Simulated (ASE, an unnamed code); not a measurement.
# A ladder of settings on Zhiqinite (Fddd), TiSi2 (72 atoms), part 3 of 3

One fixed geometry of Zhiqinite (Fddd), TiSi2 (72 atoms) is solved on a ladder of settings. A setting counts as converged where the r.m.s. difference of forces stays under 1 % of the r.m.s. force.

unnamed code; Kohn-Sham DFT, PBE, PAW (set soft_2), plane waves.

So far. Step 9 (Cutoff 500 eV): Forces differ from the reference by 0.11 meV/Å r.m.s., 0.015 % of their size, well within a tolerance of 1 %; the energy by -0.45 meV/atom. Step 10 (Dispersion D4): Forces differ from the reference by 5.8 meV/Å r.m.s., 0.83 % of their size; the pressure by -4.5 GPa.

The database entry behind the starting cell is an old determination (1939), so it need not match the best structure at ambient conditions.

## 12. The reference in detail

With the settings judged, the reference run is read for its physics.

Length of the force by element:

| element | coordination | atoms | mean length of the force (eV/Å) | spread | least | most |
| --- | --- | --- | --- | --- | --- | --- |
| Si | all | 48 | 0.918 | 0.368 | 0.229 | 1.74 |
| Ti | all | 24 | 1.47 | 0.516 | 0.612 | 2.75 |

Intrinsic-atomic-orbital charges by element:

| element | coordination | atoms | mean charge (e) | spread | least | most |
| --- | --- | --- | --- | --- | --- | --- |
| Si | all | 48 | -0.134 | 0.0128 | -0.167 | -0.112 |
| Ti | all | 24 | 0.269 | 0.0263 | 0.214 | 0.319 |

Density of states as counts of states in windows of 1 eV (from the Fermi level), total and the larger projections:

| from (eV) | to (eV) | total | Ti d | Si p | Si s |
| --- | --- | --- | --- | --- | --- |
| -18 | -13 | 0.0 | 0.0 | 0.0 | 0.0 |
| -13 | -12 | 1.4 | 0.0 | 0.1 | 0.7 |
| -12 | -11 | 9.0 | 0.1 | 1.7 | 4.8 |
| -11 | -10 | 13.2 | 0.5 | 4.0 | 7.2 |
| -10 | -9 | 9.8 | 0.5 | 3.3 | 5.1 |
| -9 | -8 | 19.4 | 1.6 | 7.0 | 9.4 |
| -8 | -7 | 16.5 | 1.9 | 6.2 | 7.3 |
| -7 | -6 | 11.4 | 1.6 | 3.7 | 5.5 |
| -6 | -5 | 19.9 | 2.4 | 9.3 | 6.7 |
| -5 | -4 | 22.3 | 3.2 | 14.2 | 3.2 |
| -4 | -3 | 27.6 | 4.8 | 16.9 | 3.6 |
| -3 | -2 | 36.9 | 9.4 | 21.7 | 3.8 |
| -2 | -1 | 53.4 | 22.3 | 26.4 | 2.3 |
| -1 | 0 | 46.5 | 29.1 | 13.9 | 1.3 |
| 0 | 1 | 20.1 | 13.3 | 4.8 | 0.8 |
| 1 | 2 | 33.9 | 24.0 | 5.7 | 2.0 |
| 2 | 3 | 56.3 | 35.5 | 11.3 | 5.2 |

The curve was stored every 0.100 eV, coarse against its broadening of 0.08 eV, so these counts are rough.

The stored curve holds about 287 of the 480 electrons; the rest, give or take the few that broadening carries across the Fermi level, lie in deeper levels below its range.

The levels nearest the highest filled one (over half full), pooled over k-points and spins:

| level less the highest filled one (eV) | occupation |
| --- | --- |
| -0.103 | 2.00 |
| -0.0789 | 1.98 |
| -0.0733 | 1.98 |
| -0.0501 | 1.89 |
| -0.0475 | 1.87 |
| 0 | 1.13 |
| 0.0285 | 0.521 |
| 0.0496 | 0.215 |
| 0.0538 | 0.175 |
| 0.0559 | 0.157 |
| 0.0747 | 0.052 |
| 0.0884 | 0.02 |

Valence density in the ab plane at fractional z = 0.001, with atoms of Ti and Si within 0.2 Å of it. It is the smooth field of the valence electrons, not physical close to the nuclei.

Ten steps, logarithmic in the rise over the least value, from '0' (0.07 × 1e0 e/Å³) to '9' (9.85 × 1e0 e/Å³), each cell a mean:
```
2222489973222222236998522222222589852122
2332357752222223224675322322322356532222
1232223322232113222332223211232222211222
0132222222232012222221122200232112111221
1232222222222223222222222222222222222222
3322233322222332222332222233222223322223
2222321122222222222212221222222221222222
2122320123222221222002221111122310132211
3212222233223432223112221223222321232222
7522222232247763222222222466522222222246
9742222222379985222222213799742222222379
9852122222379985212222113899842222222479
8732222222257873222222223688732222222368
5422222233224432222222222355422322232235
2222320123222221222112321222222320132222
2222321123222222222102222222222320132222
3322232232223332222222222223222222232223
2232222222232222222332222222322233322222
0122222222221023222222222211232222222222
0232222212231123211222222210232223222232
2232235432232222223454222322332356532222
2222378862222222125887422223222589852222
2222489973122222137999622222222699962112
```
Columns run along a (14.3 Å), rows up along b (8.2 Å). Atoms in or near the plane, at fractional coordinates: Ti at (0.16, 0.00), Ti at (0.00, 0.49), Si at (0.17, 0.67), Si at (0.01, 0.84), Si at (0.01, 0.17), Si at (0.17, 0.34), Ti at (0.50, 0.00), Ti at (0.33, 0.51), Si at (0.50, 0.66), Si at (0.34, 0.84), Si at (0.33, 0.17), Si at (0.50, 0.33), Ti at (0.83, 0.01), Ti at (0.67, 0.49) and more.

Electrostatic potential energy in the ab plane at fractional z = 0.001, with atoms of Ti and Si within 0.2 Å of it. With pseudopotentials it is smooth inside the atoms' cores, unlike the true potential.

Values in eV, 12 rows by 16 columns, each cell a mean:
```
  0   5 -20  -7   8  -5   8 -10 -17   8  -1   5   0 -18   4   6
-37   7   6  10  -4 -44  -3   9   7   8 -38 -18  11   8  12 -18
-25   8   1   7   3 -26   4   7   6  10 -23  -8  10   1  11  -9
  9   7 -38 -16  12   9  11 -23 -27  11  10  11  -5 -41   1  11
  4   9 -27  -8   6  -3   9 -20 -24  10   2   6  -1 -33   3   5
-18   9   8  10  -9 -24   3   8   7   7 -21 -12  11   7  10 -16
-16   9  -2   5  -4 -18   6   6   4   8 -19 -10   9   1   9 -14
  6   7 -39 -18  10   7  11 -21 -31   9   6   9  -3 -41  -1   7
  1   8 -24  -8   7  -2  10 -16 -25  10   5   8   0 -33   2   7
-38   6   9  11 -12 -42   4   9   8   9 -32 -17  11   7  12 -16
-27   7   1   7  -4 -28   7   5   1   8 -30 -15   6  -5   9  -8
  8   5 -22  -9  11   8  11 -14 -21   7   6   8  -6 -24   0  11
```
Columns run along a (14.3 Å; values clipped at the 3rd and 97th percentile), rows up along b (8.2 Å). Atoms in or near the plane, at fractional coordinates: Ti at (0.16, 0.00), Ti at (0.00, 0.49), Si at (0.17, 0.67), Si at (0.01, 0.84), Si at (0.01, 0.17), Si at (0.17, 0.34), Ti at (0.50, 0.00), Ti at (0.33, 0.51), Si at (0.50, 0.66), Si at (0.34, 0.84), Si at (0.33, 0.17), Si at (0.50, 0.33), Ti at (0.83, 0.01), Ti at (0.67, 0.49) and more.

Mean intrinsic-atomic-orbital charges: Si -0.13, Ti +0.27 e. Charges this small depend on the projection, at times even in sign. Within 0.4 eV of the Fermi level the largest share is Ti d (67 % of the projected weight).

## 13. Local order

These statistics describe the geometry on which the runs were made.

Density 4.12 g/cm³, 13.96 Å³ an atom.

g(r), total and by pair (bins of 0.2 Å):

| r (Å) | total | Si-Si | Si-Ti | Ti-Ti |
| --- | --- | --- | --- | --- |
| 2.30 | 0.16 | 0.18 | 0.18 | 0.00 |
| 2.50 | 2.71 | 1.88 | 4.23 | 0.00 |
| 2.70 | 3.72 | 2.85 | 5.51 | 0.00 |
| 2.90 | 1.33 | 1.02 | 1.88 | 0.31 |
| 3.10 | 1.18 | 1.84 | 0.00 | 3.26 |
| 3.30 | 0.93 | 1.37 | 0.00 | 2.85 |
| 3.50 | 0.03 | 0.03 | 0.00 | 0.12 |
| 3.70 | 0.00 | 0.00 | 0.00 | 0.00 |
| 3.90 | 0.01 | 0.00 | 0.02 | 0.00 |
| 4.10 | 1.02 | 0.75 | 1.54 | 0.00 |
| 4.30 | 1.59 | 1.16 | 2.43 | 0.00 |
| 4.50 | 1.25 | 1.23 | 1.38 | 0.81 |
| 4.70 | 1.87 | 2.71 | 0.05 | 5.71 |
| 4.90 | 1.22 | 1.85 | 0.00 | 3.55 |
| 5.10 | 0.09 | 0.14 | 0.01 | 0.22 |
| 5.30 | 0.98 | 0.83 | 1.37 | 0.00 |
| 5.50 | 2.20 | 1.50 | 3.44 | 0.00 |
| 5.70 | 0.89 | 0.75 | 1.24 | 0.08 |
| 5.90 | 0.50 | 0.72 | 0.01 | 1.58 |
| 6.10 | 0.14 | 0.24 | 0.02 | 0.23 |
| 6.30 | 0.75 | 0.55 | 1.14 | 0.00 |
| 6.50 | 1.79 | 1.57 | 2.21 | 0.94 |
| 6.70 | 1.23 | 1.52 | 0.61 | 2.57 |
| 6.90 | 0.33 | 0.51 | 0.01 | 0.94 |
| 7.10 | 0.51 | 0.46 | 0.69 | 0.00 |
| 7.30 | 2.38 | 1.80 | 3.46 | 0.41 |
| 7.50 | 1.35 | 1.58 | 0.85 | 2.46 |
| 7.70 | 0.66 | 1.00 | 0.05 | 1.79 |

Local excerpt of 8 atoms (numbers count through the whole input) about Ti2, which bears the longest force; x, y, z are measured from there.

| atom | x | y | z | distance (Å) | intrinsic-atomic-orbital charge (e) | Fx | Fy | Fz (eV/Å) |
| --- | --- | --- | --- | --- | --- | --- | --- | --- |
| Ti2 | 0.00 | 0.00 | 0.00 | 0.00 | 0.26 | -1.37 | 0.04 | 2.38 |
| Si13 | 1.10 | -0.68 | -1.99 | 2.37 | -0.13 | 0.47 | -0.51 | -1.08 |
| Si14 | -1.19 | 0.71 | -2.02 | 2.45 | -0.14 | -1.07 | -0.04 | -0.50 |
| Si16 | 1.13 | 0.74 | 2.25 | 2.62 | -0.14 | -0.08 | -0.12 | -0.18 |
| Si20 | 2.22 | 1.43 | 0.06 | 2.64 | -0.13 | 1.11 | -0.47 | 1.11 |
| Si15 | -1.19 | -0.75 | 2.27 | 2.67 | -0.13 | -0.44 | 0.55 | -0.84 |
| Si9 | 2.33 | -1.36 | 0.18 | 2.70 | -0.14 | 0.19 | 0.24 | -0.89 |
| Si10 | -0.07 | -2.72 | 0.09 | 2.72 | -0.13 | -0.33 | -0.34 | -0.14 |

## 14. Outcome

```json
{
 "free energy per atom": "-1257.5856 eV/atom",
 "density": "4.125 g/cm³",
 "pressure": "3.827 GPa",
 "r.m.s. force component": "0.6983 eV/Å",
 "wall time of the 9 DFT runs": "10 min"
}
```

**Reading.** Tightening the reference moves its forces by 0.015 % with a cutoff of 500 eV and 7.1 % with the k-mesh 2×3×3, so it isn't converged in k-sampling. Of the other numerical variants, support functions high (0.020 %) stays within 1 % of the reference. Accuracy low had no effect here: forces stay within 0.002 meV/Å and the energy within 0.002 meV/atom. Among the changes of functional, dispersion, potentials or spin set against this reference, functional BLYP moves the forces most, by 46 meV/Å r.m.s. (6.6 %). At 72 atoms the run with support functions high takes roughly 4.6 times the time of plane waves (whose run also made extra analyses, so the like-for-like ratio is larger), in 11 SCF cycles against 7. Differences between support functions and plane waves include what basis error the plane-wave run still has.

8 levels are partly filled, by over 2 % (on the run's k-points): no clear gap opens at this level.

Caveats: The geometry starts from published positions, was displaced at random and isn't relaxed at this level: its force components are 0.70 eV/Å r.m.s. The pressure of 3.8 GPa belongs to a cell and atoms that aren't relaxed at this level.

Measured cost of this study's runs, whether or not they are used above (TiSi2, 72 atoms), on shared hosts:

| program | run | level | k-mesh | cutoff | hardware | wall time |
| --- | --- | --- | --- | --- | --- | --- |
| ASE | building the cell | – | – | – | 1 thread of Intel Xeon at 2.80GHz (Skylake/Cascade Lake) | 1.4 s |
| unnamed code | SCF and DOS | PBE | 1×2×2 | 420 eV | 8 threads of Arm Neoverse V2 | 32 s |
| unnamed code | SCF and DOS | PBE | 1×2×2 | 1230 eV | 8 threads of Arm Neoverse V2 | 2.5 min |
| unnamed code | SCF and DOS | PBEsol | 1×2×2 | 420 eV | 8 threads of Arm Neoverse V2 | 30 s |
| unnamed code | SCF and DOS (altered settings) | PBE | 1×2×2 | 420 eV | 8 threads of Arm Neoverse V2 | 30 s |
| unnamed code | SCF | PBE, high-accuracy support functions | 1×2×2 | 420 eV | 8 threads of Arm Neoverse V2 | 2.4 min |
| unnamed code | SCF and DOS | PBE | 2×3×3 | 420 eV | 8 threads of Arm Neoverse V2 | 2.1 min |
| unnamed code | SCF and DOS | BLYP | 1×2×2 | 420 eV | 8 threads of Arm Neoverse V2 | 31 s |
| unnamed code | SCF and DOS | PBE | 1×2×2 | 500 eV | 8 threads of Arm Neoverse V2 | 41 s |
| unnamed code | SCF and DOS | PBE+D4 | 1×2×2 | 420 eV | 8 threads of Arm Neoverse V2 | 31 s |

[Logs are printed without paths, hosts, clocks, repeated set-up lines and the standing remarks that a program may print on its own settings, such as how far it seeks lower states.]

[Hosts, paths, dates, database ids (printed as entryN), source tags and the programs' standing remarks are cut or masked in the printed files.]
